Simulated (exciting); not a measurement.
# F K-edge absorption of ZnF2, all-electron BSE

How far do the exchange and direct terms reshape the F K edge of ZnF2?

Program: exciting sodium. Level of theory: X-ray absorption, core-level Bethe-Salpeter equation, exchange and statically screened direct term, Tamm-Dancoff, all-electron LAPW+lo PBEsol. Results are calculated unless marked as measured.

## (1) Set-up

The structure is tetragonal, space group P4_2/mnm (No. 136). The conventional cell has a = 4.705 Å, b = 4.705 Å, c = 3.134 Å, α = 90.00°, β = 90.00°, γ = 90.00°. Zn has 6 F at 2.01 to 2.05 Å nearest. Nearest to F lie 3 Zn at 2.01 to 2.05 Å. Farther neighbours and most contacts between anions are not listed.

As a file:

```
Zn F
1.0
     4.70480    0.00000    0.00000
     0.00000    4.70480    0.00000
     0.00000    0.00000    3.13380
Zn F
2 4
Direct
  0.50000 0.50000 0.50000
  0.00000 0.00000 0.00000
  0.80240 0.19760 0.50000
  0.69760 0.69760 0.00000
  0.19760 0.80240 0.50000
  0.30240 0.30240 0.00000
```

Differences between curves are given as r.m.s. difference over r.m.s. height.

## (2) The self-consistent potential

The species files are the program's own, with muffin-tin radii set in the input.

Input file input.xml:

```
<input>
  <title>ZnF2</title>
  <structure speciespath="." autormt="false" epslat="1.0e-5">
    <crystal>
      <basevect>8.8907834695 0.0000000000 0.0000000000</basevect>
      <basevect>0.0000000000 8.8907834695 0.0000000000</basevect>
      <basevect>0.0000000000 0.0000000000 5.9220237283</basevect>
    </crystal>
    <species speciesfile="Zn.xml" rmt="2.138">
      <atom coord="0.5000000000 0.5000000000 0.5000000000"/>
      <atom coord="0.0000000000 0.0000000000 0.0000000000"/>
    </species>
    <species speciesfile="F.xml" rmt="1.550">
      <atom coord="0.8024000000 0.1976000000 0.5000000000"/>
      <atom coord="0.6976000000 0.6976000000 0.0000000000"/>
      <atom coord="0.1976000000 0.8024000000 0.5000000000"/>
      <atom coord="0.3024000000 0.3024000000 0.0000000000"/>
    </species>
  </structure>
  <groundstate do="fromscratch" xctype="GGA_PBE_SOL" ngridk="3 3 5" rgkmax="7" gmaxvr="14" nempty="8" swidth="0.001" maxscl="100" epsengy="1e-5"/>
</input>
```

On the command line:

```
OMP_NUM_THREADS=1 mpirun -n 2 exciting
```

Log:

```text
EXCITING SODIUM started
********************************************************************************
* Ground-state run starting from atomic densities                              *
********************************************************************************
+ Starting initialization                                                      +
 Lattice vectors (cartesian) :
      8.8907834695      0.0000000000      0.0000000000
      0.0000000000      8.8907834695      0.0000000000
      0.0000000000      0.0000000000      5.9220237283
 Reciprocal lattice vectors (cartesian) :
      0.7067077191      0.0000000000      0.0000000000
      0.0000000000      0.7067077191      0.0000000000
      0.0000000000      0.0000000000      1.0609861756
 Unit cell volume                           :     468.1124694424
 Brillouin zone volume                      :       0.5298944797
 Species :    1 (Zn)
     parameters loaded from                 :    Zn.xml
     name                                   :    zinc
     nuclear charge                         :     -30.00000000
     electronic charge                      :      30.00000000
     atomic mass                            :  119198.67800000
     muffin-tin radius                      :       2.13800000
     # of radial points in muffin-tin       :     350
     atomic positions (lattice) :
       1 :   0.00000000  0.00000000  0.00000000
       2 :   0.50000000  0.50000000  0.50000000
 Species :    2 (F)
     parameters loaded from                 :    F.xml
     name                                   :    fluorine
     nuclear charge                         :      -9.00000000
     electronic charge                      :       9.00000000
     atomic mass                            :   34631.97043000
     muffin-tin radius                      :       1.55000000
     # of radial points in muffin-tin       :     250
     atomic positions (lattice) :
       1 :   0.30240000  0.69760000  0.00000000
       2 :   0.19760000  0.19760000  0.50000000
       3 :   0.69760000  0.30240000  0.00000000
       4 :   0.80240000  0.80240000  0.50000000
 Total number of atoms per unit cell        :       6
 Spin treatment                             :    spin-unpolarised
 Number of Bravais lattice symmetries       :      16
 Number of crystal symmetries               :      16
 k-point grid                               :       3    3    5
 Total number of k-points                   :       9
 k-point set is reduced with crystal symmetries
 R^MT_min * |G+k|_max (rgkmax)              :       7.00000000
 Species with R^MT_min                      :       2 (F)
 Maximum |G+k| for APW functions            :       4.51612903
 Maximum |G| for potential and density      :      14.00000000
 G-vector grid sizes                        :      40    40    27
 Total number of G-vectors                  :   21647
 Maximum angular momentum used for
     APW functions                          :       8
     computing H and O matrix elements      :       8
     potential and density                  :       8
     inner part of muffin-tin               :       2
 Total nuclear charge                       :     -96.00000000
 Total electronic charge                    :      96.00000000
 Total core charge                          :      32.00000000
 Total valence charge                       :      64.00000000
 Number of empty states                     :       8
 Total number of valence states             :      41
 Maximum Hamiltonian size                   :     779
 Maximum number of plane-waves              :     735
 Total number of local-orbitals             :      44
 Exchange-correlation type                  :      22
     PBEsol, Phys. Rev. Lett. 100, 136406 (2008)
     Generalised gradient approximation (GGA)
 Smearing scheme                            :    Gaussian
 Smearing width                             :       0.00100000
 Using multisecant Broyden potential mixing
+ Ending initialization                                                        +
********************************************************************************
* Groundstate module started                                                   *
********************************************************************************
 Output level for this task is set to normal
+ Self-consistent loop started                                                 +
 Density and potential initialised from atomic data
+ SCF iteration number :    1                                                  +
 Total energy                               :     -3991.03161361
 _______________________________________________________________
 Fermi energy                               :         0.07068932
 Kinetic energy                             :      4054.90596583
 Coulomb energy                             :     -7864.24681926
 Exchange energy                            :      -176.91322160
 Correlation energy                         :        -4.77753858
 DOS at Fermi energy (states/Ha/cell)       :         0.00000000
 Electron charges :
     core                                   :        32.00000000
     core leakage                           :         0.00079943
     valence                                :        64.00000000
     interstitial                           :         6.24980539
     charge in muffin-tin spheres :
                  atom     1    Zn          :        28.17983311
                  atom     2    Zn          :        28.17983311
                  atom     3     F          :         8.34763210
                  atom     4     F          :         8.34763210
                  atom     5     F          :         8.34763210
                  atom     6     F          :         8.34763210
     total charge in muffin-tins            :        89.75019461
     total charge                           :        96.00000000
 Estimated fundamental gap                  :         0.12781119
        valence-band maximum at    1      0.0000  0.0000  0.0000
     conduction-band minimum at    1      0.0000  0.0000  0.0000
[... further iterations ...]
| Convergence targets achieved. Performing final SCF iteration                 +
 Total energy                               :     -3988.02537068
 _______________________________________________________________
 Fermi energy                               :         0.07686577
 Kinetic energy                             :      4052.59664063
 Coulomb energy                             :     -7859.65433456
 Exchange energy                            :      -176.18935854
 Correlation energy                         :        -4.77831822
 DOS at Fermi energy (states/Ha/cell)       :         0.00000000
 Electron charges :
     core                                   :        32.00000000
     core leakage                           :         0.00079385
     valence                                :        64.00000000
     interstitial                           :         6.88763826
     charge in muffin-tin spheres :
                  atom     1    Zn          :        28.34445871
                  atom     2    Zn          :        28.34445871
                  atom     3     F          :         8.10586108
                  atom     4     F          :         8.10586108
                  atom     5     F          :         8.10586108
                  atom     6     F          :         8.10586108
     total charge in muffin-tins            :        89.11236174
     total charge                           :        96.00000000
 Estimated fundamental gap                  :         0.12711238
        valence-band maximum at    1      0.0000  0.0000  0.0000
     conduction-band minimum at    1      0.0000  0.0000  0.0000
+ Self-consistent loop stopped                                                 +
 STATE.OUT is written
********************************************************************************
* Groundstate module stopped                                                   *
********************************************************************************
 Total time spent (seconds)                 :       111.86
- CAUTION! Warnings have been written in file WARNING.OUT !                    -
| EXCITING SODIUM stopped                                                      =
```

Elapsed: 1.9 min, on 2 MPI ranks of Arm Neoverse V1, shared host.

The warnings file holds hints only, no warning.

The mesh shows a gap of 3.46 eV. Core levels (Dirac, from the valence top):

```
atom  level  energy (eV)
  Zn  2s1/2      -1149.5
  Zn  2p1/2      -1011.7
  Zn  2p3/2       -987.9
  Zn  3s1/2       -121.7
   F  1s1/2       -650.8
```

## (3) A richer basis for the empty states

Each species file gets more local orbitals, built from u and its energy derivative at 0.15 Ha and u at 0.9 Ha.

input.xml is that of step 2.

Input file SPECIES.xml, added lines:

```
<lo l="L">  <!-- L = 0, 1, 2 -->
  <wf matchingOrder="0" trialEnergy="0.1500" searchE="false"/>
  <wf matchingOrder="1" trialEnergy="0.1500" searchE="false"/>
  <wf matchingOrder="0" trialEnergy="0.9000" searchE="false"/>
</lo>
```

On the command line:

```
OMP_NUM_THREADS=1 mpirun -n 2 exciting
```

Log:

```text
EXCITING SODIUM started
********************************************************************************
* Ground-state run starting from atomic densities                              *
********************************************************************************
+ Starting initialization                                                      +
[... lattice and species ...]
 Spin treatment                             :    spin-unpolarised
 Number of Bravais lattice symmetries       :      16
[...]
+ Self-consistent loop stopped                                                 +
 STATE.OUT is written
********************************************************************************
* Groundstate module stopped                                                   *
********************************************************************************
 Total time spent (seconds)                 :       110.47
- CAUTION! Warnings have been written in file WARNING.OUT !                    -
| EXCITING SODIUM stopped                                                      =
[key lines of the parts left out:]
Total energy                               :     -3988.02873002
Fermi energy                               :         0.07825112
```

Wall time 1.9 min (2 MPI ranks).

Against the first ground state the total energy moves by -15 meV an atom and the gap by -0.03 eV.

(Part 1 of 3 ends here.)

[Banner, clock and machine lines of the logs are left out without a mark of their own.]

[Logs are printed without paths, hosts, clocks, repeated set-up lines and the standing remarks that a program may print on its own settings, such as how far it seeks lower states.]

[Hosts, paths, dates, database ids (printed as entryN), source tags and the programs' standing remarks are cut or masked in the printed files.]
